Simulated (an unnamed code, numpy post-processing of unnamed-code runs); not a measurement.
# Pisarenko plot of p-type 3R-MoS₂ at 300 K: slope, density-of-states mass and extrapolation to heavy doping

## Problem

A plot of the Seebeck coefficient against the logarithm of the carrier density, the Pisarenko plot, is used to read an effective mass from transport data and to estimate $|S|$ at other dopings. Thermoelectric materials are usually doped heavily, so the estimate often has to reach beyond the straight part of the plot.

The material is the 3R polytype of MoS₂ (space group R3m), a layered semiconductor less often measured than the 2H polytype. The starting structure was taken from the Crystallography Open Database and relaxed with PBEsol, without a dispersion correction; that relaxation is not shown here. The bands were computed in the relaxed cell with DFT-PBE including spin-orbit coupling. PBE gives a clear residual pressure in this cell, so it is not the equilibrium cell of PBE. The Boltzmann equation with a constant relaxation time then gave $|S|$, averaged over the diagonal of the tensor. The bands are rigid, the dopants fully ionised, and phonon drag is left out. The sign of $S$, positive for holes, is dropped.

The lightest of the four fitted dopings is in the table below. At $10^{18}$, $3\times10^{18}$ and $10^{19}\ \mathrm{cm^{-3}}$ the computed $|S|$ is 471.8, 377.9 and 277.0 µV/K. Two heavier dopings, $n_1^*$ and $n_2^*$, are withheld.

| quantity | symbol | value | unit | origin |
| --- | --- | --- | --- | --- |
| temperature | $T$ | 300 | K | setting of the series |
| first withheld doping | $n_1^*$ | 3.0×10¹⁹ | cm⁻³ | setting of the series |
| second withheld doping | $n_2^*$ | 1.0×10²⁰ | cm⁻³ | setting of the series |
| ∣S∣ at the lightest fitted doping, 1×10¹⁷ cm⁻³ | $∣S_0∣$ | 669.9 | µV/K | computed [1] |

[1] Computed: unnamed-code runs, post-processed, DFT PBE, spin-orbit coupling, plane waves, PAW.

Constants: $k_B$ = 8.6173×10⁻⁵ eV/K; $m_0$ = 9.1094×10⁻³¹ kg; $h$ = 6.6261×10⁻³⁴ J s; $k_B$ = 1.3806×10⁻²³ J/K.

1. Derive $|S|(n)$ for a parabolic band, its non-degenerate limit and the first degeneracy correction.
2. Fit a straight line to the four points and compare its slope with the derived one.
3. Find the density-of-states mass.
4. Predict $|S|$ at both withheld dopings from the line and from the corrected law.
5. At $n_2^*$, evaluate the parabolic band without expansion, to separate the effect of degeneracy from that of band shape.

## From the Boltzmann equation to the Fermi integrals

Measure the hole energy $E$ from the band edge into the band. In a field $\mathcal E$ (including the gradient of the chemical potential) and a temperature gradient, the linearised Boltzmann equation gives

$$\delta f=\tau\left(-\frac{\partial f}{\partial E}\right)\mathbf v\cdot\left[e\boldsymbol{\mathcal E}-\frac{E-\mu}{T}\nabla T\right].$$

Setting the current to zero gives, along a principal axis $i$,

$$|S|=\frac{1}{eT}\,\frac{\int g\,v_i^2\,\tau\,(E-\mu)(-\partial f/\partial E)\,dE}{\int g\,v_i^2\,\tau\,(-\partial f/\partial E)\,dE}.$$

Constant $\tau$ cancels. In a parabolic band $g\propto E^{1/2}$ and the mean of $v_i^2$ at fixed energy is $2E/(3m_i)$. The directional mass $m_i$ cancels too, so even a layered crystal has an isotropic $S$ in this model. With $t=E/k_BT$, $\eta=\mu/k_BT$ and

$$F_j(\eta)=\int_0^\infty\frac{t^j\,dt}{e^{t-\eta}+1},$$

integration by parts turns the denominator into $\tfrac32F_{1/2}$ and the term with $E$ into $\tfrac52F_{3/2}$:

$$|S|=\frac{k_B}{e}\left[\frac53\frac{F_{3/2}(\eta)}{F_{1/2}(\eta)}-\eta\right].$$

Counting states with $g=4\pi(2m_d)^{3/2}E^{1/2}/h^3$ gives

$$x\equiv\frac nN=\frac{2}{\sqrt\pi}F_{1/2}(\eta),\qquad N=2\left(\frac{2\pi m_dk_BT}{h^2}\right)^{3/2}.$$

## The straight line and its first correction

For $z=e^\eta<1$, expand the Fermi function in powers of $ze^{-t}$ and integrate term by term:

$$F_j=\Gamma(j+1)\left[z-\frac{z^2}{2^{j+1}}+\dots\right].$$

The first term gives $F_{3/2}/F_{1/2}=3/2$ and $\eta=\ln x$, hence

$$|S|=\frac{k_B}{e}\left[\frac52-\ln\frac nN\right].$$

The slope in $\ln n$ is $-k_B/e$. It holds for any band shape, since $z$ then factors out of every integral; the band enters only through $N$ and the constant, which is $5/2$ for a parabolic band.

With the second term, $x=z-z^2/2^{3/2}$, which inverts to $\eta=\ln x+x/\sqrt8$. The ratio becomes

$$\frac53\frac{F_{3/2}}{F_{1/2}}=\frac52\,\frac{1-z/2^{5/2}}{1-z/2^{3/2}}\simeq\frac52\left(1+\frac{x}{2^{5/2}}\right).$$

Therefore

$$|S|=\frac{k_B}{e}\left[\frac52-\ln x+cx\right],\qquad c=\frac{5}{2^{7/2}}-\frac1{\sqrt8}=0.0884.$$

## Fitting the four points

With $X=\ln(n/10^{18}\ \mathrm{cm^{-3}})$, the least-squares sums are as follows.

Fitted rows, X = ln(n/10¹⁸ cm⁻³); u = X less its mean, w = |S| less its mean; the sums of the last two columns are S_xx and S_xy (computed: unnamed-code runs, post-processed, DFT PBE, spin-orbit coupling, plane waves, PAW):

| n (cm⁻³) | X | ∣S∣ (µV/K) | u | w | u² | u·w |
| --- | --- | --- | --- | --- | --- | --- |
| 1×10¹⁷ | −2.303 | 669.9 | −2.5777 | 220.75 | 6.645 | −569.03 |
| 1×10¹⁸ | 0.000 | 471.8 | −0.2747 | 22.65 | 0.075 | −6.22 |
| 3×10¹⁸ | 1.099 | 377.9 | 0.8243 | −71.25 | 0.679 | −58.73 |
| 1×10¹⁹ | 2.303 | 277.0 | 2.0283 | −172.15 | 4.114 | −349.17 |
| sum | 1.099 | 1796.6 |  |  | 11.513 | −983.15 |
| mean | 0.2747 | 449.15 |  |  |  |  |

$$b=\frac{S_{xy}}{S_{xx}}=\frac{-983.15}{11.513}=-85.39\ \text{µV/K}$$

$$a=\bar Y-b\bar X=449.15+85.39\times0.2747=472.61\ \text{µV/K}$$

Residuals of the line, |S| less (intercept + slope × X) (arithmetic):

| X | ∣S∣ | line | residual |
| --- | --- | --- | --- |
| −2.303 | 669.9 | 669.26 | 0.64 |
| 0.000 | 471.8 | 472.61 | −0.81 |
| 1.099 | 377.9 | 378.77 | −0.87 |
| 2.303 | 277.0 | 275.96 | 1.04 |

The root of the summed squared residuals over $4-2$ is $s=1.2$ µV/K. The residuals are positive at both ends and negative between, which is curvature and not noise.

The derived slope has the size

$$\frac{k_B}{e}=8.6173\times10^{-5}\times10^6=86.17\ \text{µV/K}.$$

The corrected law has the local slope $-(k_B/e)(1-cx)$, so degeneracy should make the fitted line slightly flatter, as found.

## The density-of-states mass

The intercept gives $\ln(N/10^{18}\ \mathrm{cm^{-3}})=ae/k_B-5/2$, but the fit has already put some curvature into $a$. The same law is therefore applied to the lightest doping, where it holds best:

$$N=10^{17}\exp\left(\frac{669.9}{86.17}-2.5\right)=1.95\times10^{19}\ \mathrm{cm^{-3}}.$$

Inverting the definition of $N$, with $10^6$ converting $\mathrm{cm^{-3}}$ to $\mathrm{m^{-3}}$,

$$\frac{m_d}{m_0}=\frac{h^2}{2\pi k_BT\,m_0}\left(\frac N2\right)^{2/3}=\frac{(6.6261\times10^{-34})^2}{2.602\times10^{-20}\times9.1094\times10^{-31}}\left(\frac{1.95\times10^{25}}{2}\right)^{2/3}=0.845.$$

This mass counts all valleys together. The fitted intercept would give a value about 1 % higher.

Mass that the same recipe gives from each fitted row (a rise at the heaviest rows holds the degeneracy that the recipe omits) (arithmetic):

| n (cm⁻³) | m_d (m₀) |
| --- | --- |
| 1×10¹⁷ | 0.846 |
| 1×10¹⁸ | 0.848 |
| 3×10¹⁸ | 0.853 |
| 1×10¹⁹ | 0.872 |

The first row differs from 0.845 in the last digit because $N$ was rounded above. The omitted term multiplies the apparent mass by $\exp(2cx/3)$, about 3 % at $10^{19}\ \mathrm{cm^{-3}}$, which accounts for the rise down the table.

## The withheld dopings

At $n_1^*$ the fitted line gives

$$|S_1|_{\rm line}=472.61-85.39\ln30=182.2\ \text{µV/K}.$$

With $x=3.0\times10^{19}/(1.95\times10^{19})=1.538$, the corrected law gives

$$|S_1|_{\rm corr}=86.17\,(2.5-0.4308+0.1360)=190.0\ \text{µV/K}.$$

At $n_2^*$ the line gives

$$|S_2|_{\rm line}=472.61-85.39\ln100=79.4\ \text{µV/K}.$$

With $x_2=1.0\times10^{20}/(1.95\times10^{19})=5.13$, the corrected law gives

$$|S_2|_{\rm corr}=86.17\,(2.5-1.635+0.0884\times5.13)=114\ \text{µV/K}.$$

Both values of $x$ exceed 1, so the truncated expansion is being stretched.

## The parabolic band without expansion

Solve $(2/\sqrt\pi)F_{1/2}(\eta)=5.13$ by bisection between $\eta=3$ and $4$. The substitution $t=y^2$ makes the integrand $2y^{2j+1}/(e^{y^2-\eta}+1)$, and the trapezoidal rule from $y=0$ to 5 in steps of 0.25 suffices. The root is $\eta=3.34$.

Fermi integrals at that η (arithmetic):

| j | F_j(η) |
| --- | --- |
| 1/2 | 4.554 |
| 3/2 | 12.53 |

$$|S_2|_{\rm par}=86.17\left(\frac53\times\frac{12.53}{4.554}-3.34\right)=107\ \text{µV/K}$$

At still heavier doping the fitted line fails altogether: it crosses zero near $2.5\times10^{20}\ \mathrm{cm^{-3}}$. For $\eta\gg1$, $-\partial f/\partial t$ is a narrow peak at $\eta$ with variance $\pi^2/3$, so $|S|\to(k_B/e)\,\pi^2/(2\eta)$. Since then $n\propto\eta^{3/2}$, $|S|$ falls as $n^{-2/3}$ and never reaches zero.

Further members of the series, neither fitted nor withheld (lighter or heavier dopings) (computed: unnamed-code runs, post-processed, DFT PBE, spin-orbit coupling, plane waves, PAW):

| n (cm⁻³) | ∣S∣ (µV/K) |
| --- | --- |
| 3×10²⁰ | 56.6 |
| 1×10²¹ | 26.9 |

Between these two dopings the limit predicts a fall by a factor of about 2.2; the computed values fall by about 2.1.

## How far each form reaches

| step | symbol | value | unit |
| --- | --- | --- | --- |
| slope | $b$ | −85.39 | µV/K |
| intercept, ∣S∣ at 10¹⁸ cm⁻³ on the line | $a$ | 472.61 | µV/K |
| scatter about the line | $s$ | 1.2 | µV/K |
| k_B/e | $k_B/e$ | 86.17 | µV/K |
| effective density of states from that row, where the limit law holds best | $N$ | 1.95×10¹⁹ | cm⁻³ |
| density-of-states mass, all valleys together | $m_d$ | 0.845 | m₀ |
| predicted ∣S∣ at the first withheld doping, fitted line | $∣S_1∣_{\rm line}$ | 182.2 | µV/K |
| the same with the degeneracy term | $∣S_1∣_{\rm corr}$ | 190.0 | µV/K |
| n/N at the second withheld doping | $x_2$ | 5.13 | – |
| predicted ∣S∣ there, fitted line | $∣S_2∣_{\rm line}$ | 79.4 | µV/K |
| the same with the degeneracy term | $∣S_2∣_{\rm corr}$ | 114 | µV/K |
| reduced Fermi level of a parabolic band there | $\eta_2$ | 3.34 | – |
| ∣S∣ of a parabolic band with the full integrals | $∣S_2∣_{\rm par}$ | 107 | µV/K |

| quantity | this estimate | held against | unit | estimate less reference |
| --- | --- | --- | --- | --- |
| ∣S∣ at 3×10¹⁹ cm⁻³, fitted line | 182.2 | 189.7 (a) | µV/K | −7.5 (−4.0 %) |
| the same, with the degeneracy term | 190.0 | 189.7 (a) | µV/K | +0.30 (+0.2 %) |
| ∣S∣ at 1×10²⁰ cm⁻³, fitted line | 79.4 | 108 (a) | µV/K | −28.6 (−26 %) |
| the same, with the degeneracy term | 114 | 108 (a) | µV/K | +6.0 (+5.6 %) |
| the same, parabolic band with the full integrals | 107 | 108 (a) | µV/K | −1.0 (−0.9 %) |
| size of the slope: k_B/e against the fitted one | 86.17 | 85.39 (b) | µV/K | +0.78 (+0.9 %) |
| density-of-states mass, against the value from the integrated density of states at 300 K | 0.845 | 0.844 (c) | m₀ | +0.0010 (+0.1 %) |

(a) Full calculation of the withheld doping, by unnamed-code runs, post-processed, DFT PBE, spin-orbit coupling, plane waves, PAW.

(b) The fit above.

(c) Full calculation, as in [1].

The references come from the same computed bands and the same constant relaxation time. They test the parabolic form and its expansions, not PBE, the cell or the scattering model.

The two masses agree within rounding: transport and state counting see the same nearly parabolic band edge. Both belong to the same cell, so their agreement does not show that the mass is right for the layer spacing of the real crystal. At $n_1^*$ the line is 7.5 µV/K low, and the degeneracy term removes the miss. At $n_2^*$ the line is 28.6 µV/K low and the corrected law 6.0 µV/K high, while the full integrals come within about 1 % of the reference. Both misses there are thus shown to come from the treatment of degeneracy, not from band shape.

For this band the straight line serves up to about $10^{19}\ \mathrm{cm^{-3}}$ and the first correction up to $3\times10^{19}\ \mathrm{cm^{-3}}$; at $10^{20}\ \mathrm{cm^{-3}}$ the full integrals are needed.

## What limits the accuracy

The mass depends exponentially on the Seebeck coefficient put in:

$$m_d\propto\frac{n^{2/3}}{T}\exp\left(\frac{2e|S|}{3k_B}\right).$$

An error of 10 µV/K in $|S_0|$ changes $m_d$ by about 8 %. A mass read from a measured Seebeck coefficient inherits the error of the measurement in this way.

For a real crystal the constant $5/2$ is the weaker point. If $\tau\propto E^r$, the same integrals give $5/2+r$: 2 for acoustic phonons ($r=-1/2$) and 4 for ionised impurities ($r=3/2$). The slope stays the same, so the plot gives no warning. Reading a sample limited by acoustic phonons with $5/2$ would make its mass nearly 30 % too small.

The computed mass of 0.845 $m_0$ has a limit of its own, the cell. Dispersion forces help to set the distance between the layers, and the relaxation left them out. A different spacing can change the valence band edge, and with it $m_d$, $N$ and the dopings up to which each form serves. The size of that change is not estimated here. The comparison of the parabolic forms with the full calculation is made within one cell and does not depend on that cell being the true one.

Wall times in the study that this comes from, which may hold more runs than are used here (unnamed code, MoS2, 3 atoms, k-mesh 12×12×12, cutoff 420 eV), all on 2 threads of Intel Xeon Platinum 8375C at 2.90GHz (Ice Lake), shared host:

| run | level | dense mesh | runs | wall time |
| --- | --- | --- | --- | --- |
| cell relaxation | PBEsol | – | 2 | 17 to 62 s each |
| SCF | PBE, spin-orbit | – | 1 | 48 s |
| SCF, dense-mesh levels and bands, from a saved state | PBE, spin-orbit | 18×18×18 | 1 | 2.4 min |
